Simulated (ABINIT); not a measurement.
# Iridium (Fm-3m): phonons and their coupling to the electrons, part 5 of 5

Wanted: the coupling constant λ of Iridium (Fm-3m) at ambient pressure.

ABINIT 10.8.3; DFT LDA, scalar-relativistic, plane waves, PseudoDojo norm-conserving pseudopotentials.

So far, electron-phonon coupling constant: step 10 (electron-phonon sums) 0.496. Also logarithmic mean frequency weighted by the coupling (K): step 10 220. The relaxed cell has a = 3.808 Å (conventional setting).

The database entry behind the starting cell differs from later determinations by our own check (0.1 to 0.3 % short, probably kX units), so it need not match the best structure at ambient conditions.

## 11. Electron-phonon sums

The same sum with Gaussians of 0.14 eV shows how far λ hangs on the way of summing.

eph.abi

```
# electron-phonon driver
optdriver 7
eph_task 1
getwfk_filepath "nscfo_WFK"
getddb_filepath "all_DDB"
getdvdb_filepath "all_DVDB"
ddb_ngqpt 4 4 4
eph_intmeth 1
eph_fsmear 0.005
eph_fsewin 0.15
symdynmat 0
dipdip 0
dipquad 0
quadquad 0
ph_ngqpt 12 12 12
ph_nqshift 1
ph_qshift 0.0 0.0 0.0
ph_intmeth 1
ph_smear 3.0 meV
ph_ndivsm 8
ph_nqpath 3
ph_qpath 
    0.0 0.0 0.0
    0.5 0.0 0.5
    0.625 0.25 0.625
prtphdos 0

# basis, mesh and filling
ecut 30.0
ngkpt 24 24 24
nshiftk 1
shiftk 0.0 0.0 0.0
istwfk *1
occopt 7
tsmear 0.01
nband 15
nstep 100
diemac 1000000.0
prtebands 0
prtgsr 0

# cell and atoms
acell 3*1.0 Angstrom
rprim 
    0.0 1.903783856 1.903783856
    1.903783856 0.0 1.903783856
    1.903783856 1.903783856 0.0
ntypat 1
znucl 77
natom 1
typat 1
xred 
    0.0 0.0 0.0
pp_dirpath "./pseudo"
pseudos "Ir.upf"
```

On the command line:

```console
$ OMP_NUM_THREADS=1 mpirun -n 4 abinit eph.abi > eph.log
```

eph.abo, the main output file:

```text
[banners, grids, parts of the stress and lines that vanish by symmetry left out]
- input  file    -> eph.abi
- output file    -> eph.abo
- root for input  files -> ephi
- root for output files -> epho

 Symmetries : space group Fm -3 m (#225); Bravais cF (face-center cubic)
================================================================================
 Values of the parameters that define the memory need of the present run
     intxc =       0    ionmov =       0      iscf =       7    lmnmax =       8
     lnmax =       8     mgfft =      27  mpssoang =       4    mqgrid =    3001
     natom =       1  nloc_mem =       1    nspden =       1   nspinor =       1
    nsppol =       1      nsym =      48    n1xccc =    2501    ntypat =       1
    occopt =       7   xclevel =       1
-    mband =          15        mffmem =           1         mkmem =         104
       mpw =         751          nfft =       19683          nkpt =         413
================================================================================
================================================================================

--------------------------------------------------------------------------------
------------- Echo of variables that govern the present computation ------------
--------------------------------------------------------------------------------
-
- outvars: echo of selected default values
-   iomode0 =  0 , fftalg0 =312 , wfoptalg0 =  0
-
- outvars: echo of global parameters not present in the input file
-  max_nthreads =    1
-
 -outvars: echo values of preprocessed input variables --------
            acell      1.8897261259E+00  1.8897261259E+00  1.8897261259E+00 Bohr
              amu      1.92220000E+02
        ddb_ngqpt        4    4    4
           dipdip           0
          dipquad           0
             ecut      3.00000000E+01 Hartree
       eph_fsewin      1.50000000E-01 Hartree
       eph_fsmear      5.00000000E-03 Hartree
      eph_intmeth           1
-          fftalg         312
           istwfk        1    0    0    0    0    0    0    0    0    0
                         0    0    1    0    0    0    0    0    0    0
                         0    0    0    0    0    0    0    0    0    0
                         0    0    0    0    0    0    0    0    0    0
                         0    0    0    0    0    0    0    0    0    0
                       outvar_i_n : Printing only first  50 k-points.
              ixc       -1012
              kpt      0.00000000E+00  0.00000000E+00  0.00000000E+00
                       4.16666667E-02  0.00000000E+00  0.00000000E+00
                       8.33333333E-02  0.00000000E+00  0.00000000E+00
                       1.25000000E-01  0.00000000E+00  0.00000000E+00
                       [...]
                       outvar_i_n : Printing only first  50 k-points.
         kptrlatt       24    0    0      0   24    0      0    0   24
          kptrlen      1.22107614E+02
P           mkmem         104
            natom           1
            nband          15
            ngfft          27      27      27
             nkpt         413
            nstep         100
             nsym          48
           ntypat           1
              occ      2.000000  2.000000  2.000000  2.000000  2.000000  2.000000
                       2.000000  2.000000  1.000000  0.000000  0.000000  0.000000
                       0.000000  0.000000  0.000000
                       2.000000  2.000000  2.000000  2.000000  2.000000  2.000000
                       [...]
                       prtocc : prtvol=0, do not print more k-points.
           occopt           7
        optdriver           7
       ph_intmeth        1
        ph_ndivsm           8
         ph_ngqpt       12   12   12
        ph_nqpath           3
         ph_smear      1.10247967E-04 Hartree
        prtebands           0
           prtgsr           0
         prtphdos           0
         quadquad           0
            rprim      0.0000000000E+00  1.9037838560E+00  1.9037838560E+00
                       1.9037838560E+00  0.0000000000E+00  1.9037838560E+00
                       1.9037838560E+00  1.9037838560E+00  0.0000000000E+00
          spgroup         225
        symdynmat        0
           symrel      1  0  0   0  1  0   0  0  1      -1  0  0   0 -1  0   0  0 -1
                       0 -1  1   0 -1  0   1 -1  0       0  1 -1   0  1  0  -1  1  0
                      -1  0  0  -1  0  1  -1  1  0       1  0  0   1  0 -1   1 -1  0
                       0  1 -1   1  0 -1   0  0 -1       0 -1  1  -1  0  1   0  0  1
                       [...]
            typat      1
              wtk        0.00007    0.00058    0.00058    0.00058    0.00058    0.00058
                         0.00058    0.00058    0.00058    0.00058    0.00058    0.00058
                         0.00029    0.00043    0.00174    0.00174    0.00174    0.00174
                         0.00174    0.00174    0.00174    0.00174    0.00174    0.00174
                       [...]
                       outvars : Printing only first  50 k-points.
            znucl       77.00000

================================================================================

 chkinp: Checking input parameters for consistency.

================================================================================
== DATASET  1 ==================================================================
-   mpi_nproc: 4, omp_nthreads: 1 (-1 if OMP is not activated)

--- !DatasetInfo
iteration_state: {dtset: 1, }
dimensions: {natom: 1, nkpt: 413, mband: 15, nsppol: 1, nspinor: 1, nspden: 1, mpw: 751, }
cutoff_energies: {ecut:  30.0, pawecutdg:  -1.0, }
electrons: {nelect:   1.70000000E+01, charge:   0.00000000E+00, occopt:   7.00000000E+00, tsmear:   1.00000000E-02, }
meta: {optdriver: 7, eph_task: 1, }
...

 mkfilename: getwfk from: nscfo_WFK

 mkfilename: getddb from: all_DDB

 mkfilename: getdvdb from: all_DVDB

- Reading GS states from WFK file: nscfo_WFK
- Reading DDB from file: all_DDB
- Reading DVDB from file: all_DVDB

  ==== Info on the Cryst% object ====
 Real(R)+Recip(G) space primitive vectors, cartesian coordinates (Bohr,Bohr^-1):
 R(1)=  0.0000000  3.5976301  3.5976301  G(1)= -0.1389804  0.1389804  0.1389804
 R(2)=  3.5976301  0.0000000  3.5976301  G(2)=  0.1389804 -0.1389804  0.1389804
 R(3)=  3.5976301  3.5976301  0.0000000  G(3)=  0.1389804  0.1389804 -0.1389804
 Unit cell volume ucvol=  9.3127837E+01 bohr^3
 Angles (23,13,12)=  6.00000000E+01  6.00000000E+01  6.00000000E+01 degrees
 Time-reversal symmetry is present
 Reduced atomic positions [iatom, xred, symbol]:
    1)    0.0000000  0.0000000  0.0000000  Ir

 DDB file with 8 blocks has been read.
- Cannot find dielectric tensor and Born effective charges in DDB file: all_DDB
 Values initialized with zeros.
- Cannot find quadrupole tensor in DDB file: all_DDB
 Values initialized with zeros.
       Homogeneous q point set in the B.Z.
 Grid q points  :       64
  1)   0.00000000E+00  0.00000000E+00  0.00000000E+00
  2)   2.50000000E-01  0.00000000E+00  0.00000000E+00
  3)   5.00000000E-01  0.00000000E+00  0.00000000E+00
  4)  -2.50000000E-01  0.00000000E+00  0.00000000E+00
  5)   0.00000000E+00  2.50000000E-01  0.00000000E+00
  6)   2.50000000E-01  2.50000000E-01  0.00000000E+00
  7)   5.00000000E-01  2.50000000E-01  0.00000000E+00
  8)  -2.50000000E-01  2.50000000E-01  0.00000000E+00
  9)   0.00000000E+00  5.00000000E-01  0.00000000E+00
 10)   2.50000000E-01  5.00000000E-01  0.00000000E+00
 11)   5.00000000E-01  5.00000000E-01  0.00000000E+00
 12)  -2.50000000E-01  5.00000000E-01  0.00000000E+00
 13)   0.00000000E+00 -2.50000000E-01  0.00000000E+00
 14)   2.50000000E-01 -2.50000000E-01  0.00000000E+00
[...]
58)   2.50000000E-01  5.00000000E-01 -2.50000000E-01
 59)   5.00000000E-01  5.00000000E-01 -2.50000000E-01
 60)  -2.50000000E-01  5.00000000E-01 -2.50000000E-01
 61)   0.00000000E+00 -2.50000000E-01 -2.50000000E-01
 62)   2.50000000E-01 -2.50000000E-01 -2.50000000E-01
 63)   5.00000000E-01 -2.50000000E-01 -2.50000000E-01
 64)  -2.50000000E-01 -2.50000000E-01 -2.50000000E-01

 The interatomic forces have been obtained

--- Pseudopotential description ------------------------------------------------
- pspini: atom type   1  psp file is ./pseudo/Ir.upf

   4.68563106E+02                                ecore*ucvol(ha*bohr**3)
--------------------------------------------------------------------------------

 Linear tetrahedron method.
 Mesh step:  10.0 (meV) with npts: 13581
 From emin: -82.4 to emax:  53.4 (eV)
 Number of k-points in the IBZ: 413
 Fermi level:   1.82622447E+01 (eV)
 Total electron DOS at Fermi level in states/eV:   8.65814029E-01
 Total number of electrons at eF:   17.0

- Writing electron DOS to file: epho_EDOS

 ==== Fermi surface info ====
 FS integration done with gaussian method and broadening:  0.1 (meV)
 Total number of k-points in the full mesh: 13824
 For spin: 1
    Number of BZ k-points close to the Fermi surface: 13824 [100.0 %]
    Maximum number of bands crossing the Fermi level: 5
    min band: 6
    Max band: 10

 q-point =    0.000000E+00    0.000000E+00    0.000000E+00
 Mode number    Frequency (Ha)  Linewidth (Ha)  Lambda(q,n)
    1        0.000000E+00    0.000000E+00    0.000000E+00
    2        0.000000E+00    0.000000E+00    0.000000E+00
    3        0.000000E+00    0.000000E+00    0.000000E+00

 q-point =    2.500000E-01    0.000000E+00    0.000000E+00
 Mode number    Frequency (Ha)  Linewidth (Ha)  Lambda(q,n)
    1        4.154708E-04    2.696636E-06    2.110650E-01
    2        4.154708E-04    2.696631E-06    2.110646E-01
    3        7.994406E-04    4.243217E-06    8.970108E-02

 q-point =    5.000000E-01    0.000000E+00    0.000000E+00
 Mode number    Frequency (Ha)  Linewidth (Ha)  Lambda(q,n)
    1        5.540524E-04    3.257326E-06    1.433621E-01
    2        5.540524E-04    3.257319E-06    1.433618E-01
    3        9.501989E-04    5.075000E-06    7.594197E-02

 q-point =    2.500000E-01    2.500000E-01    0.000000E+00
 Mode number    Frequency (Ha)  Linewidth (Ha)  Lambda(q,n)
    1        5.457442E-04    2.358641E-06    1.069937E-01
    2        5.457442E-04    2.358641E-06    1.069937E-01
    3        8.504993E-04    1.937668E-06    3.619148E-02

 q-point =    5.000000E-01    2.500000E-01    0.000000E+00
 Mode number    Frequency (Ha)  Linewidth (Ha)  Lambda(q,n)
    1        6.490376E-04    4.561452E-06    1.462980E-01
    2        7.317213E-04    8.619649E-06    2.175069E-01
[...]
q-point =   -2.500000E-01    2.500000E-01    0.000000E+00
 Mode number    Frequency (Ha)  Linewidth (Ha)  Lambda(q,n)
[...]
3        8.953342E-04    7.412292E-06    1.249272E-01

 q-point =    5.000000E-01    5.000000E-01    0.000000E+00
 Mode number    Frequency (Ha)  Linewidth (Ha)  Lambda(q,n)
    1        6.927907E-04    6.239307E-06    1.756334E-01
    2        6.927907E-04    6.239307E-06    1.756334E-01
    3        9.392202E-04    1.250009E-05    1.914490E-01

 q-point =   -2.500000E-01    5.000000E-01    2.500000E-01
 Mode number    Frequency (Ha)  Linewidth (Ha)  Lambda(q,n)
    1        7.747916E-04    6.208245E-06    1.397249E-01
    2        8.099650E-04    7.867085E-06    1.620153E-01
    3        8.099650E-04    7.867067E-06    1.620150E-01

 lambda=   0.4599

== END DATASET(S) ==============================================================
================================================================================

 -outvars: echo values of variables after computation
            acell      1.8897261259E+00  1.8897261259E+00  1.8897261259E+00 Bohr
           etotal      0.0000000000E+00
            fcart      0.0000000000E+00  0.0000000000E+00  0.0000000000E+00
           strten      0.0000000000E+00  0.0000000000E+00  0.0000000000E+00
================================================================================
```

It took 2.8 min on 4 MPI ranks of Arm Neoverse V2, shared host.

Read from the output:

```yaml
electron_phonon_coupling_constant: 0.4599
logarithmic_mean_frequency_weighted_by_the_coupling: 214.5 K
```

Couplings of single modes at the solved wavevectors; frequencies and widths converted from Hartree. Mode couplings:

```tsv
q (fractions)	mode	frequency (cm⁻¹)	lambda	linewidth (GHz)
0.25 0 0	1	91.2	0.2111	17.74
0.25 0 0	2	91.2	0.2111	17.74
0.25 0 0	3	175.5	0.0897	27.92
0.5 0 0	1	121.6	0.1434	21.43
0.5 0 0	2	121.6	0.1434	21.43
0.5 0 0	3	208.5	0.0759	33.39
0.25 0.25 0	1	119.8	0.107	15.52
0.25 0.25 0	2	119.8	0.107	15.52
0.25 0.25 0	3	186.7	0.0362	12.75
0.5 0.25 0	1	142.4	0.1463	30.01
0.5 0.25 0	2	160.6	0.2175	56.71
0.5 0.25 0	3	196.6	0.1225	47.87
-0.25 0.25 0	1	132	0.1522	26.79
-0.25 0.25 0	2	149.6	0.2482	56.2
-0.25 0.25 0	3	196.5	0.1249	48.77
0.5 0.5 0	1	152	0.1756	41.05
0.5 0.5 0	2	152	0.1756	41.05
0.5 0.5 0	3	206.1	0.1914	82.25
-0.25 0.5 0.25	1	170	0.1397	40.85
-0.25 0.5 0.25	2	177.8	0.162	51.76
-0.25 0.5 0.25	3	177.8	0.162	51.76
```

ω_log is not in the output file: it is worked out here from the mode couplings with the weights of the stars. The run also writes an interpolated α²F; it is smeared by 3 meV, which distorts soft spectra, and is not used here.

λ sums to 0.46 on the q mesh, where the acoustic modes at Γ count as zero, against 0.50 by tetrahedra; the strongest single coupling, 0.25, is that of mode 2 at q = (-0.25 0.25 0).

## 12. Electron-phonon sums

The same sum with Gaussians of 0.27 eV shows how far λ hangs on the way of summing.

Edit eph.abi of step 11 so:

```diff
@@ -8,3 +8,3 @@
 eph_intmeth 1
-eph_fsmear 0.005
+eph_fsmear 0.01
 eph_fsewin 0.15
```

eph.abo, the main output file:

```text
[banners, grids, parts of the stress and lines that vanish by symmetry left out]
- input  file    -> eph.abi
- output file    -> eph.abo
- root for input  files -> ephi
[...]
Symmetries : space group Fm -3 m (#225); Bravais cF (face-center cubic)
[...]
mpw =         751          nfft =       19683          nkpt =         413
[...]
== DATASET  1 ==================================================================
[...]
cutoff_energies: {ecut:  30.0, pawecutdg:  -1.0, }
[...]
Total number of k-points in the full mesh: 13824
[...]
lambda=   0.4391
[...]
fcart      0.0000000000E+00  0.0000000000E+00  0.0000000000E+00
           strten      0.0000000000E+00  0.0000000000E+00  0.0000000000E+00
================================================================================

[key lines of the parts left out:]
Fermi level:   1.82622447E+01 (eV)
```

Run time: 2.8 min. Hardware: 4 MPI ranks; 11 min of CPU time.

Read from the output:

```yaml
electron_phonon_coupling_constant: 0.4391
logarithmic_mean_frequency_weighted_by_the_coupling: 216.3 K
```

Couplings of single modes at the solved wavevectors; frequencies and widths converted from Hartree. Mode couplings:

```tsv
q (fractions)	mode	frequency (cm⁻¹)	lambda	linewidth (GHz)
0.25 0 0	1	91.2	0.1683	14.15
0.25 0 0	2	91.2	0.1683	14.15
0.25 0 0	3	175.5	0.078	24.27
0.5 0 0	1	121.6	0.1569	23.45
0.5 0 0	2	121.6	0.1569	23.45
0.5 0 0	3	208.5	0.0801	35.2
0.25 0.25 0	1	119.8	0.1245	18.06
0.25 0.25 0	2	119.8	0.1245	18.06
0.25 0.25 0	3	186.7	0.0396	13.97
0.5 0.25 0	1	142.4	0.1412	28.98
0.5 0.25 0	2	160.6	0.2008	52.35
0.5 0.25 0	3	196.6	0.1292	50.47
-0.25 0.25 0	1	132	0.1579	27.8
-0.25 0.25 0	2	149.6	0.2019	45.72
-0.25 0.25 0	3	196.5	0.1066	41.62
0.5 0.5 0	1	152	0.1604	37.5
0.5 0.5 0	2	152	0.1604	37.5
0.5 0.5 0	3	206.1	0.1534	65.92
-0.25 0.5 0.25	1	170	0.1547	45.23
-0.25 0.5 0.25	2	177.8	0.1852	59.17
-0.25 0.5 0.25	3	177.8	0.1852	59.17
```

ω_log is not in the output file: it is worked out here from the mode couplings with the weights of the stars. The run also writes an interpolated α²F; it is smeared by 3 meV, which distorts soft spectra, and is not used here.

λ sums to 0.44 on the q mesh, where the acoustic modes at Γ count as zero, against 0.50 by tetrahedra; the strongest single coupling, 0.20, is that of mode 2 at q = (-0.25 0.25 0).

## 13. The ways of summing compared

On a dense enough mesh, tetrahedra and narrow Gaussians give the same coupling.

λ by way of summing:

```tsv
Fermi-surface sums	lambda (q mesh)	ω_log (K)	CPU time (s)
tetrahedra	0.4965	219.8	382.1
Gaussian 0.005 Ha	0.4599	214.5	669.7
Gaussian 0.01 Ha	0.4391	216.3	671.8
```

On the q mesh λ spans 0.44 to 0.50, so the totals agree within 13 %; the q mesh is not tested by this.

## 14. An estimate of Tc

The McMillan formula in Allen and Dynes' form turns λ and ω_log into an estimate; the Coulomb term μ* isn't computed, so a range is typed.

From lambda and omega_log of the tetrahedron sum on the q mesh; mu* is typed. Tc by μ*:

```tsv
mu*	Tc (K)
0.1	2.6
0.13	1.56
0.16	0.812
```

With λ = 0.50 (the sum on the mesh) the estimate falls from 2.6 to 0.81 K over the range of μ*; Tc hangs exponentially on λ, whose q mesh was not tested.

## 15. What came out

```yaml
space_group_after_relaxation: Fm-3m
volume_per_atom: 13.8 Å³
q_mesh: 4×4×4
lowest_mode_on_the_q_mesh_acoustic_ones_at_the_zone_centre_apart: 91.1 cm⁻¹
zero_point_energy_per_atom: 28.8 meV
heat_capacity_at_300_k: 23.8 J/(mol atoms K)
vibrational_entropy_at_300_k: 33.7 J/(mol atoms K)
electron_phonon_coupling_constant: 0.496
logarithmic_mean_frequency_weighted_by_the_coupling: 219.8 K
density_of_states_at_the_fermi_level: 0.866 states/eV/cell
imaginary_modes_on_the_q_mesh: none
```

In words: The electron-phonon coupling of Iridium (Fm-3m) is weak, λ = 0.50 with ω_log = 220 K, which gives an estimated Tc of 1.6 K at μ* = 0.13; the meshes were not tested. Iridium (Fm-3m) is dynamically stable on the 4×4×4 mesh; its spectrum reaches 209 cm⁻¹. The base run prints -0.47 GPa, mostly the error of a finite basis; the relaxation, with a smoothed and higher cutoff, had brought the cell to rest. These are harmonic frequencies at zero temperature: anharmonic shifts and linewidths and thermal expansion are left out. Spin-orbit coupling is left out, which can matter for the heavy elements here. In a metal the frequencies hang on the k mesh and the smearing, most of all near Kohn anomalies.

[Host names and launcher messages were left out of these logs when they were recorded.]

[Logs are printed without paths, hosts, clocks, repeated set-up lines and the standing remarks that a program may print on its own settings, such as how far it seeks lower states.]

[Hosts, paths, dates, database ids (printed as entryN), source tags and the programs' standing remarks are cut or masked in the printed files.]
